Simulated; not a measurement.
## Rb_Al in Al2O3 (R-3c), charge +1

How does the lattice of Al2O3 (R-3c) respond to Rb_Al at charge +1, and which states lie at the filling edge? The model is a cell of 80 host atoms with 1 Al taken out and 1 Rb put in.

Calculated with an electronic-structure code; plane-wave PAW DFT, PBEsol; relaxation and single points of a defect supercell at fixed charge in a uniform background.

## 1. The structure

The cell holds 80 atoms: 31 Al, 1 Rb and 48 O. Cell: a = 10.278 Å, b = 10.278 Å, c = 10.278 Å, α = 55.3°, β = 55.3°, γ = 55.3°. It derives from Al2O3 (space group R-3c). Nearest the centre at fractional (0.426, 0.426, 0.426): Rb2 at 0.00 Å, O49 at 1.86 Å, O20 at 1.86 Å, O26 at 1.86 Å, O47 at 1.97 Å, O25 at 1.97 Å, O18 at 1.97 Å, Al1 at 2.66 Å. The cell carries charge +1.

Screening for the image-charge correction: ε∞ = (3.29, 3.29, 3.26), ε0 = (9.66, 9.66, 11.75), from a response run on this crystal (DFPT, PBEsol) at that run's own cell.

The cell's shortest repeat is 9.5 Å.

Spin is on, and the cell's moment is fixed at 3 μB.

## 2. Relaxation, PBEsol

Random displacements of about 0.05 Å break the site symmetry at the start, so that the relaxation can reach a distorted minimum if there is one. Forces are taken at one point at (¼, ¼, ¼). The cell holds 1 electron fewer than the neutral one, with a uniform background that keeps it neutral on the whole. The moment is locked at 3 μB to get this spin state; other moments, where tried, are runs of their own.

Input file qp1_M3.relax/input.yaml:

```yaml
crystal:
  lattice:
    - [4.77330533, 2.75586912, 8.67524507]
    - [-4.77330533, 2.75586912, 8.67524507]
    - [0.0, -5.51173823, 8.67524507]
  atoms:
    - { symbol: Al, position: [0.3239766, 0.3239766, 0.3239766] }
    - { symbol: Rb, position: [0.4260234, 0.4260234, 0.4260234] }
    - { symbol: Al, position: [0.0739766, 0.0739766, 0.0739766] }
    - { symbol: Al, position: [0.1760234, 0.1760234, 0.1760234] }
    - { symbol: O, position: [0.22208415, 0.02791585, 0.375] }
    - { symbol: O, position: [0.47208415, 0.125, 0.27791585] }
    - { symbol: O, position: [0.02791585, 0.375, 0.22208415] }
    - { symbol: O, position: [0.375, 0.22208415, 0.02791585] }
    - { symbol: O, position: [0.125, 0.27791585, 0.47208415] }
    - { symbol: O, position: [0.27791585, 0.47208415, 0.125] }
    - { symbol: Al, position: [0.3239766, 0.3239766, 0.8239766] }
    - { symbol: Al, position: [0.4260234, 0.4260234, 0.9260234] }
    - { symbol: Al, position: [0.0739766, 0.0739766, 0.5739766] }
    - { symbol: Al, position: [0.1760234, 0.1760234, 0.6760234] }
    - { symbol: O, position: [0.22208415, 0.02791585, 0.875] }
    - { symbol: O, position: [0.47208415, 0.125, 0.77791585] }
    - { symbol: O, position: [0.02791585, 0.375, 0.72208415] }
    - { symbol: O, position: [0.375, 0.22208415, 0.52791585] }
    - { symbol: O, position: [0.125, 0.27791585, 0.97208415] }
    - { symbol: O, position: [0.27791585, 0.47208415, 0.625] }
    - { symbol: Al, position: [0.3239766, 0.8239766, 0.3239766] }
    - { symbol: Al, position: [0.4260234, 0.9260234, 0.4260234] }
    - { symbol: Al, position: [0.0739766, 0.5739766, 0.0739766] }
    - { symbol: Al, position: [0.1760234, 0.6760234, 0.1760234] }
    - { symbol: O, position: [0.22208415, 0.52791585, 0.375] }
    - { symbol: O, position: [0.47208415, 0.625, 0.27791585] }
    - { symbol: O, position: [0.02791585, 0.875, 0.22208415] }
    - { symbol: O, position: [0.375, 0.72208415, 0.02791585] }
    - { symbol: O, position: [0.125, 0.77791585, 0.47208415] }
    - { symbol: O, position: [0.27791585, 0.97208415, 0.125] }
    - { symbol: Al, position: [0.3239766, 0.8239766, 0.8239766] }
    - { symbol: Al, position: [0.4260234, 0.9260234, 0.9260234] }
    - { symbol: Al, position: [0.0739766, 0.5739766, 0.5739766] }
    - { symbol: Al, position: [0.1760234, 0.6760234, 0.6760234] }
    - { symbol: O, position: [0.22208415, 0.52791585, 0.875] }
    - { symbol: O, position: [0.47208415, 0.625, 0.77791585] }
    - { symbol: O, position: [0.02791585, 0.875, 0.72208415] }
    - { symbol: O, position: [0.375, 0.72208415, 0.52791585] }
    - { symbol: O, position: [0.125, 0.77791585, 0.97208415] }
    - { symbol: O, position: [0.27791585, 0.97208415, 0.625] }
    - { symbol: Al, position: [0.8239766, 0.3239766, 0.3239766] }
    - { symbol: Al, position: [0.9260234, 0.4260234, 0.4260234] }
    - { symbol: Al, position: [0.5739766, 0.0739766, 0.0739766] }
    - { symbol: Al, position: [0.6760234, 0.1760234, 0.1760234] }
    - { symbol: O, position: [0.72208415, 0.02791585, 0.375] }
    - { symbol: O, position: [0.97208415, 0.125, 0.27791585] }
    - { symbol: O, position: [0.52791585, 0.375, 0.22208415] }
    - { symbol: O, position: [0.875, 0.22208415, 0.02791585] }
    - { symbol: O, position: [0.625, 0.27791585, 0.47208415] }
    - { symbol: O, position: [0.77791585, 0.47208415, 0.125] }
    - { symbol: Al, position: [0.8239766, 0.3239766, 0.8239766] }
    - { symbol: Al, position: [0.9260234, 0.4260234, 0.9260234] }
    - { symbol: Al, position: [0.5739766, 0.0739766, 0.5739766] }
    - { symbol: Al, position: [0.6760234, 0.1760234, 0.6760234] }
    - { symbol: O, position: [0.72208415, 0.02791585, 0.875] }
    - { symbol: O, position: [0.97208415, 0.125, 0.77791585] }
    - { symbol: O, position: [0.52791585, 0.375, 0.72208415] }
    - { symbol: O, position: [0.875, 0.22208415, 0.52791585] }
    - { symbol: O, position: [0.625, 0.27791585, 0.97208415] }
    - { symbol: O, position: [0.77791585, 0.47208415, 0.625] }
    - { symbol: Al, position: [0.8239766, 0.8239766, 0.3239766] }
    - { symbol: Al, position: [0.9260234, 0.9260234, 0.4260234] }
    - { symbol: Al, position: [0.5739766, 0.5739766, 0.0739766] }
    - { symbol: Al, position: [0.6760234, 0.6760234, 0.1760234] }
    - { symbol: O, position: [0.72208415, 0.52791585, 0.375] }
    - { symbol: O, position: [0.97208415, 0.625, 0.27791585] }
    - { symbol: O, position: [0.52791585, 0.875, 0.22208415] }
    - { symbol: O, position: [0.875, 0.72208415, 0.02791585] }
    - { symbol: O, position: [0.625, 0.77791585, 0.47208415] }
    - { symbol: O, position: [0.77791585, 0.97208415, 0.125] }
    - { symbol: Al, position: [0.8239766, 0.8239766, 0.8239766] }
    - { symbol: Al, position: [0.9260234, 0.9260234, 0.9260234] }
    - { symbol: Al, position: [0.5739766, 0.5739766, 0.5739766] }
    - { symbol: Al, position: [0.6760234, 0.6760234, 0.6760234] }
    - { symbol: O, position: [0.72208415, 0.52791585, 0.875] }
    - { symbol: O, position: [0.97208415, 0.625, 0.77791585] }
    - { symbol: O, position: [0.52791585, 0.875, 0.72208415] }
    - { symbol: O, position: [0.875, 0.72208415, 0.52791585] }
    - { symbol: O, position: [0.625, 0.77791585, 0.97208415] }
    - { symbol: O, position: [0.77791585, 0.97208415, 0.625] }
  host:
    repeats: [2, 2, 2]
    atoms:
      - { symbol: Al, position: [0.6479532, 0.6479532, 0.6479532] }
      - { symbol: Al, position: [0.8520468, 0.8520468, 0.8520468] }
      # ... 8 more atoms of the perfect host
total_charge: 1
basis:
  ecutwfc: 420
  xc_grid: 2
hamiltonian:
  xc: pbesol
  pseudopotentials: { kind: paw, paw: { folder: soft_1 }, xc_functional: pbe }
kpoints:
  mp_grid: { grid: [1, 1, 1], shift: [0.25, 0.25, 0.25] }
magnetization:
  spin_polarized: true
  initial_magnetization: 3
  spin_locking: { lock_magnetization: hard }
scf:
  occupations: { method: fixed }
  max_iter: 60
output:
  forces: true
  charged_corrections:
    epsilon: [3.29, 3.29, 3.26]
    static_epsilon: [9.66, 9.66, 11.75]
    defect_position: [0.426023, 0.426023, 0.426023]
relax:
  f_tol: 0.02
  max_steps: 80
  random_displacement: { amplitude: 0.05, seed: 1601 }
checkpoint:
  write: "../qp1_M3.relax.run"
  compress: false
  write_wavefunctions: true
  write_every: 100000
```

Launch:

```console
$ dft run input.yaml --threads 4 --pin off --max-ram 7536MiB --backend cpu --events-out ev --progress --plain --runs-dir out
```

Numbers of over 12 decimals in the logs are rounded to 6 here.

Output:

```text
[... repeated set-up lines and file paths are left out, and long positions are rounded to six places ...]
Engine: dft, aarch64-unknown-linux-gnu
Pseudopotentials: kind: paw
Pseudopotential: Al, paw, valence charge 3, recommended cutoff 420 eV (normal), soft_1/Al.paw
Pseudopotential: Rb, paw, valence charge 9, recommended cutoff 420 eV (normal), soft_1/Rb.paw
Pseudopotential: O, paw, valence charge 6, recommended cutoff 420 eV (normal), soft_1/O.paw
Functional definition: PBEsol
  exchange = pbesol_x
  correlation = pbesol_c
Crystal: 80 atoms, lattice volume = 684.717 Å³
Basis set: ecut = 420 eV, 13355 PW (Γ), exchange–correlation on 144×144×144 points (8 copies of the dense FFT grid, shifted against one another)
Bands: 276, of which v1, the nominal top of the filled ones, is band 195 counted from 1 (194 counted from 0)
Symmetry: 1 space group operations
k-points: 1
Non-local potential: Al, projectors of the file, l = 0: 2, l = 1: 2, l = 2: 1
Non-local potential: Rb, projectors of the file, l = 0: 3, l = 1: 2, l = 2: 2
Non-local potential: O, projectors of the file, l = 0: 2, l = 1: 2, l = 2: 1
PAW form: soft (Blöchl's): semilocal exchange-correlation on the pseudo side does not see the compensation charge
PAW frozen core: Al, regenerated for the run's functional, and the local potential with it (the file was generated under x = pbe(κ = 0.804, μ = 0.219515), c = pbe(β = 0.066725))
PAW frozen core: Rb, regenerated for the run's functional, and the local potential with it (the file was generated under x = pbe(κ = 0.804, μ = 0.219515), c = pbe(β = 0.066725))
PAW frozen core: O, regenerated for the run's functional, and the local potential with it (the file was generated under x = pbe(κ = 0.804, μ = 0.219515), c = pbe(β = 0.066725))
PAW one-centre angular grid: Al, 110 points (default); XC on 64 Gauss nodes
PAW one-centre angular grid: Rb, 110 points (default); XC on 64 Gauss nodes
PAW one-centre angular grid: O, 110 points (default); XC on 64 Gauss nodes
Initial density: superposition of atomic densities (chi_scale 0.1, normalization cell, long waves kept (reshape's long-wave potential 0.19 eV rms))
Starting moments: Σ|m| = 3 μB on 80 of 80 sites
Initial wavefunctions: pseudopotential atomic-orbital guess
Functional: x = pbesol(κ = 0.804, μ = 0.123457), c = pbesol(β = 0.046)
SCF iter   1: F=—  HF=-46539.587859 eV  |F-HF|=—  |Δ(HF+E_count)|=         —  Δρ=6.36e-2 (↑6.36e-2 ↓6.00e-2)  dr2=1.19e2  dr2_m=4.43e-1  M=3.000 μB ∫|m|=3.016 μB  β_m=0.30  ethr=3.10e-3  ⟨swp⟩=5.0  Hψ=1986  notcnv=0  defer=156
preconditioner: auto → Resta (q_TF=auto, 2.483 Å⁻¹)  ε∞=3.4  [insulator: Δε(μ)=0.056 eV  Ē_g=18.062 eV  n_scr=174 (ndim 8)  ℏωp=27.9 eV  f_vac=0.000  ε∞_Penn≈3.4]
spin=Collinear: Resta preconditioning applied to the charge; magnetization (m = ρ↑ − ρ↓) channel mixes plain (no charge-response kernel on spin).
SCF iter   2: F=—  HF=-46517.534672 eV  |F-HF|=—  |Δ(HF+E_count)|=    2.21e1  Δρ=3.50e-2 (↑3.18e-2 ↓3.50e-2)  dr2=2.63e1  dr2_m=1.17e0  M=3.000 μB ∫|m|=3.114 μB  β_m=0.41  ethr=3.10e-3  ⟨swp⟩=3.0  Hψ=969  notcnv=0  defer=158
SCF iter   3: F=—  HF=-46511.228949 eV  |F-HF|=—  |Δ(HF+E_count)|=    6.31e0  Δρ=1.68e-2 (↑1.68e-2 ↓1.53e-2)  dr2=3.88e0  dr2_m=2.18e-1  M=3.000 μB ∫|m|=3.069 μB  β_m=0.46  ethr=3.10e-3  ⟨swp⟩=2.0  Hψ=876  notcnv=0  defer=158
SCF iter   4: F=—  HF=-46510.552814 eV  |F-HF|=—  |Δ(HF+E_count)|=   6.76e-1  Δρ=7.70e-3 (↑7.69e-3 ↓7.70e-3)  dr2=8.16e-1  dr2_m=4.20e-2  M=3.000 μB ∫|m|=3.097 μB  β_m=0.61  ethr=9.97e-4  ⟨swp⟩=2.5  Hψ=680  notcnv=0  defer=156
SCF iter   5: F=—  HF=-46510.474713 eV  |F-HF|=—  |Δ(HF+E_count)|=   7.81e-2  Δρ=2.36e-3 (↑1.51e-3 ↓2.36e-3)  dr2=8.37e-2  dr2_m=2.64e-3  M=3.000 μB ∫|m|=3.108 μB  β_m=0.56  ethr=2.10e-4  ⟨swp⟩=3.0  Hψ=692  notcnv=0  defer=159
SCF iter   6: F=—  HF=-46510.466726 eV  |F-HF|=—  |Δ(HF+E_count)|=   7.99e-3  Δρ=8.43e-4 (↑6.50e-4 ↓8.43e-4)  dr2=1.11e-2  dr2_m=3.85e-4  M=3.000 μB ∫|m|=3.109 μB  β_m=0.62  ethr=2.15e-5  ⟨swp⟩=2.5  Hψ=955  notcnv=0  defer=159
SCF iter   7: F=—  HF=-46510.468498 eV  |F-HF|=—  |Δ(HF+E_count)|=   1.77e-3  Δρ=2.35e-4 (↑2.20e-4 ↓2.35e-4)  dr2=9.79e-4  dr2_m=1.98e-5  M=3.000 μB ∫|m|=3.108 μB  β_m=0.67  ethr=2.86e-6  ⟨swp⟩=2.0  Hψ=791  notcnv=0  defer=159
SCF iter   8: F=—  HF=-46510.469484 eV  |F-HF|=—  |Δ(HF+E_count)|=   9.87e-4  Δρ=8.88e-5 (↑8.03e-5 ↓8.88e-5)  dr2=1.59e-4  dr2_m=3.50e-6  M=3.000 μB ∫|m|=3.108 μB  β_m=0.72  ethr=2.52e-7  ⟨swp⟩=2.0  Hψ=784  notcnv=0  defer=157
SCF iter   9: F=—  HF=-46510.469560 eV  |F-HF|=—  |Δ(HF+E_count)|=   7.54e-5  Δρ=4.80e-5 (↑3.68e-5 ↓4.80e-5)  dr2=4.21e-5  dr2_m=7.80e-7  M=3.000 μB ∫|m|=3.108 μB  β_m=0.67  ethr=4.10e-8  ⟨swp⟩=2.0  Hψ=785  notcnv=0  defer=158
SCF iter  10: F=-46510.469559 eV  HF=-46510.469561 eV  |F-HF|=2.16e-6  |Δ(HF+E_count)|=   9.51e-7  Δρ=1.66e-5 (↑1.21e-5 ↓1.66e-5)  dr2=4.81e-6  dr2_m=1.07e-7  M=3.000 μB ∫|m|=3.108 μB  ethr=2.57e-9  ⟨swp⟩=2.0  Hψ=1732  notcnv=0
SCF 1 converged in 10 iterations: F = -46510.469559 eV  dr2 = 4.81e-6
  greatest PAW one-centre occupation: 0.988 electrons in one spin orbital (limit 2), on the Rb atom at site 1 (counted from 0), in its partial waves of l = 0
relax step   1: F+E_penalty+E_count = -46510.46955862 eV  Δ(F+E_penalty+E_count) = +0.000e0 eV  max|allowed force component| = 5.810e0 eV/Å  Δτ_max = 0.0000 Å  (10 SCF iters, dr2 threshold 1.00e-5 eV, accepted)
[... the SCF cycles and remarks between the steps are left out from here to the last step ...]
relax step   2: F+E_penalty+E_count = -46516.34517093 eV  Δ(F+E_penalty+E_count) = -5.876e0 eV  max|allowed force component| = 2.783e0 eV/Å  Δτ_max = 0.1948 Å  (7 SCF iters, dr2 threshold 1.00e-4 eV, accepted)
relax step   3: F+E_penalty+E_count = -46518.25321673 eV  Δ(F+E_penalty+E_count) = -1.908e0 eV  max|allowed force component| = 2.274e0 eV/Å  Δτ_max = 0.2000 Å  (8 SCF iters, dr2 threshold 1.00e-4 eV, accepted)
relax step   4: F+E_penalty+E_count = -46519.10301032 eV  Δ(F+E_penalty+E_count) = -8.498e-1 eV  max|allowed force component| = 5.075e-1 eV/Å  Δτ_max = 0.2000 Å  (9 SCF iters, dr2 threshold 1.00e-4 eV, accepted)
relax step   5: F+E_penalty+E_count = -46519.21953091 eV  Δ(F+E_penalty+E_count) = -1.165e-1 eV  max|allowed force component| = 1.679e-1 eV/Å  Δτ_max = 0.0991 Å  (10 SCF iters, dr2 threshold 1.61e-5 eV, accepted)
relax step   6: F+E_penalty+E_count = -46519.22987827 eV  Δ(F+E_penalty+E_count) = -1.035e-2 eV  max|allowed force component| = 5.164e-2 eV/Å  Δτ_max = 0.0105 Å  (10 SCF iters, dr2 threshold 1.76e-6 eV, accepted)
SCF iter   1: F=—  HF=-46519.230425 eV  |F-HF|=—  |Δ(HF+E_count)|=         —  Δρ=4.43e-4 (↑1.35e-4 ↓4.43e-4)  dr2=1.89e-3  dr2_m=3.12e-4  M=3.000 μB ∫|m|=3.205 μB  β_m=0.30  ethr=2.54e-6  ⟨swp⟩=4.0  Hψ=1048  notcnv=0  defer=159
SCF iter   2: F=—  HF=-46519.230294 eV  |F-HF|=—  |Δ(HF+E_count)|=   1.32e-4  Δρ=2.69e-4 (↑1.20e-4 ↓2.69e-4)  dr2=8.88e-4  dr2_m=9.36e-5  M=3.000 μB ∫|m|=3.205 μB  β_m=0.27  ethr=4.85e-7  ⟨swp⟩=2.0  Hψ=574  notcnv=0  defer=153
SCF iter   3: F=—  HF=-46519.230227 eV  |F-HF|=—  |Δ(HF+E_count)|=   6.65e-5  Δρ=1.59e-4 (↑8.51e-5 ↓1.59e-4)  dr2=2.35e-4  dr2_m=5.30e-5  M=3.000 μB ∫|m|=3.205 μB  β_m=0.31  ethr=2.28e-7  ⟨swp⟩=2.0  Hψ=407  notcnv=0  defer=153
SCF iter   4: F=—  HF=-46519.230214 eV  |F-HF|=—  |Δ(HF+E_count)|=   1.32e-5  Δρ=1.03e-4 (↑5.06e-5 ↓1.03e-4)  dr2=9.60e-5  dr2_m=2.26e-5  M=3.000 μB ∫|m|=3.205 μB  β_m=0.32  ethr=6.05e-8  ⟨swp⟩=1.5  Hψ=400  notcnv=0  defer=153
SCF iter   5: F=—  HF=-46519.230672 eV  |F-HF|=—  |Δ(HF+E_count)|=   4.58e-4  Δρ=3.34e-5 (↑2.10e-5 ↓3.34e-5)  dr2=1.20e-5  dr2_m=2.38e-6  M=3.000 μB ∫|m|=3.205 μB  β_m=0.31  ethr=2.47e-8  ⟨swp⟩=3.0  Hψ=782  notcnv=0  defer=153
SCF iter   6: F=—  HF=-46519.230671 eV  |F-HF|=—  |Δ(HF+E_count)|=   6.48e-7  Δρ=1.11e-5 (↑9.46e-6 ↓1.11e-5)  dr2=1.44e-6  dr2_m=1.71e-7  M=3.000 μB ∫|m|=3.205 μB  β_m=0.54  ethr=3.07e-9  ⟨swp⟩=2.5  Hψ=736  notcnv=0  defer=153
SCF iter   7: F=—  HF=-46519.230671 eV  |F-HF|=—  |Δ(HF+E_count)|=   1.33e-7  Δρ=1.96e-5 (↑3.70e-6 ↓1.96e-5)  dr2=4.08e-6  dr2_m=4.91e-7  M=3.000 μB ∫|m|=3.205 μB  β_m=0.39  ethr=3.71e-10  ⟨swp⟩=2.0  Hψ=741  notcnv=0  defer=153  recentre
SCF iter   8: F=—  HF=-46519.230671 eV  |F-HF|=—  |Δ(HF+E_count)|=   2.54e-7  Δρ=3.18e-6 (↑1.59e-6 ↓3.18e-6)  dr2=1.21e-7  dr2_m=1.29e-8  M=3.000 μB ∫|m|=3.205 μB  β_m=0.42  ethr=3.71e-10  ⟨swp⟩=2.0  Hψ=643  notcnv=0  defer=153
SCF iter   9: F=-46519.230671 eV  HF=-46519.230671 eV  |F-HF|=7.86e-10  |Δ(HF+E_count)|=  1.60e-10  Δρ=1.09e-6 (↑7.13e-7 ↓1.09e-6)  dr2=1.18e-8  dr2_m=1.81e-9  M=3.000 μB ∫|m|=3.205 μB  ethr=2.57e-11  ⟨swp⟩=3.0  Hψ=1338  notcnv=0
SCF 7 converged in 9 iterations: F = -46519.230671 eV  dr2 = 1.18e-8
relax step   7: F+E_penalty+E_count = -46519.23067099 eV  Δ(F+E_penalty+E_count) = -7.927e-4 eV  max|allowed force component| = 1.146e-2 eV/Å  Δτ_max = 0.0037 Å  (9 SCF iters, accepted)
NSCF: frozen V_eff on 1 k-points
the band table was solved once a step of the walk had ended and its energy, with any forces and stress, was formed, with the checks that follow a solve (2841 applications of the Hamiltonian). They found nothing against the state; [...]
SCF converged after 9 iterations
Stability checked in part: among states of this total moment the steps that led to this state did not find it unstable. No probe was made; neither looks for a lower state of another moment (fixed_total_moment; see scf.lower_state_search)
Magnetization: 3.0000 μB (196.0000 up, 193.0000 down)
Absolute magnetization: 3.2061 μB (∫|ρ↑−ρ↓|, with the PAW one-centre terms)
Spin contamination: 0.0055 ħ² per cell (⟨S²⟩ above its minimum at these occupations)
Per-site moments (μB) at R_I (Å): [(-0.00178935, 0.777121), (0.187347, 0.906343), (1.2916694615639667e-5, 0.766789), [... 77 left out ...]
Free energy (F): -46519.230671 eV
Harris-Foulkes:  -46519.230671 eV  (|F-HF|=7.86e-10)
Internal energy: -46519.230671 eV  (E = F + TS)
E sigma→0 (E₀):  -46519.230671 eV
Fermi energy:    7.975134 (↑ 7.975134, ↓ 7.803568) eV
--- Per-component energies (eV) ---
  E_band       = 475.935827
  E_kinetic    = 9251.293320
  E_local      = -15897.136548  (includes V_loc(G=0)·N_el)
  E_nonlocal   = 3013.999641
  E_hartree    = 5938.525289
  E_xc         = -4759.781147
  E_vxc        = -5506.258448  (∫ρ·V_xc dr)
  E_paw        = -24295.673027  (= ΣΔE_a)
  E_vpaw       = -2263.050516  (= ΣTr[D̂ρ^β])
  E_aug_tail   = 0.037864  (compensation charges beyond the density's cutoff)
  E_ewald      = -19772.906866
  E_core_change = 2.410802  (= ΣΔE_core)
  E_smearing   = -0.000000  (= −TS)
  E_closure    = -0.000000  (closes the sum)
  E_deformation_potential = 18.899978  (in the stress; not in F)
  Σ components = -46519.230671   (vs F -46519.230671, Δ=0.00e0)
--- Forces (eV/Å), atoms counted from 1 ---
  atom   1  Al     0.00519618     0.00130869    -0.00468655
  atom   2  Rb     0.00102471     0.00162820    -0.00885693
  [... 15 atoms left out ...]
  atom  18  O      0.00118408     0.00024694    -0.00399243
  [... 1 atom left out ...]
  atom  20  O     -0.00909402    -0.00123359    -0.00123834
  [... 4 atoms left out ...]
  atom  25  O     -0.00239731    -0.00388442    -0.00304503
  atom  26  O      0.00273621     0.00478987     0.00040702
  [... 20 atoms left out ...]
  atom  47  O     -0.00017667    -0.00197402    -0.00511985
  [... 1 atom left out ...]
  atom  49  O      0.00489718    -0.00595249    -0.00036971
  [... 3 atoms left out ...]
  atom  53  Al    -0.00995256     0.00052340    -0.00758132
  [... 9 atoms left out ...]
  atom  63  Al     0.00686340    -0.00732435    -0.00635716
  [... 17 atoms left out ...]
  max |Σ_I F_I| component: 4.52e-5 eV/Å
--- Charged-cell corrections in eV (Makov–Payne, q = +1.000 e, ε = [9.660, 9.660, 11.750]) ---
  F (periodic)     = -46519.230671  (uncorrected; the corrections below are reported, never added to it)
  E_corr1          = +0.228800  (monopole, q²α_M/2ε̄L, of the cell on which ε is isotropic)
  F Makov-Payne    = -46519.001871  (F + E_corr1; no measured alignment; for a localised charge, not one spread in a band: unchecked)
  no potential alignment in this run, which stands beside a crystal: run the host's input off dft write-host-input, and read the two finished runs by dft place-levels (neither reads a slab, a wire or a sheet, whose cell leaves a vacuum)
--- Band table (eV) ---
  k-point 0 ↑: bands = ["-16.0221", "-11.4498", "-10.9513", "-10.9433", [... 268 left out ...] "20.7416", "20.8029", "20.8520", "20.9077"]
  k-point 0 ↓: bands = ["-15.7836", "-11.3761", "-10.8728", "-10.6246", [... 268 left out ...] "20.7622", "20.8502", "20.8781", "20.9198"]
--- Relaxed structure (7 steps of the walk, 7 accepted, 0 SCFs on fresh bases) ---
  F+E_penalty+E_count = -46519.23067099 eV   max|allowed force component| = 1.146e-2 eV/Å
  atoms:
    - { symbol: Al, position: [0.326581, 0.326799, 0.327797] }
    - { symbol: Rb, position: [0.444016, 0.444147, 0.445138] }
    [... 15 atoms left out ...]
    - { symbol: O, position: [0.377111, 0.202154, 0.531932] }
    [... 1 atom left out ...]
    - { symbol: O, position: [0.224164, 0.475926, 0.677533] }
    [... 4 atoms left out ...]
    - { symbol: O, position: [0.202057, 0.530885, 0.378251] }
    - { symbol: O, position: [0.475820, 0.676547, 0.225266] }
    [... 20 atoms left out ...]
    - { symbol: O, position: [0.530794, 0.377262, 0.203139] }
    [... 1 atom left out ...]
    - { symbol: O, position: [0.676395, 0.224260, 0.476976] }
    [... 3 atoms left out ...]
    - { symbol: Al, position: [0.575521, 0.064441, 0.575332] }
    [... 9 atoms left out ...]
    - { symbol: Al, position: [0.574171, 0.575674, 0.065460] }
    [... 17 atoms left out ...]
```

It took 1.8 min on 4 threads of Arm Neoverse V2, shared host; peak memory 2.3 GiB.

[end of part 1 of 2]

[Logs are printed without paths, hosts, clocks, repeated set-up lines and the standing remarks that a program may print on its own settings, such as how far it seeks lower states.]

[Hosts, paths, dates, database ids (printed as entryN), source tags and the programs' standing remarks are cut or masked in the printed files.]

[A defect's name tells the site on which it was built; relaxed atoms can leave that site.]

[For some hosts the program warned that the k-mesh of the response run may be too coarse for force constants and the static dielectric constant; such warnings are not shown here.]
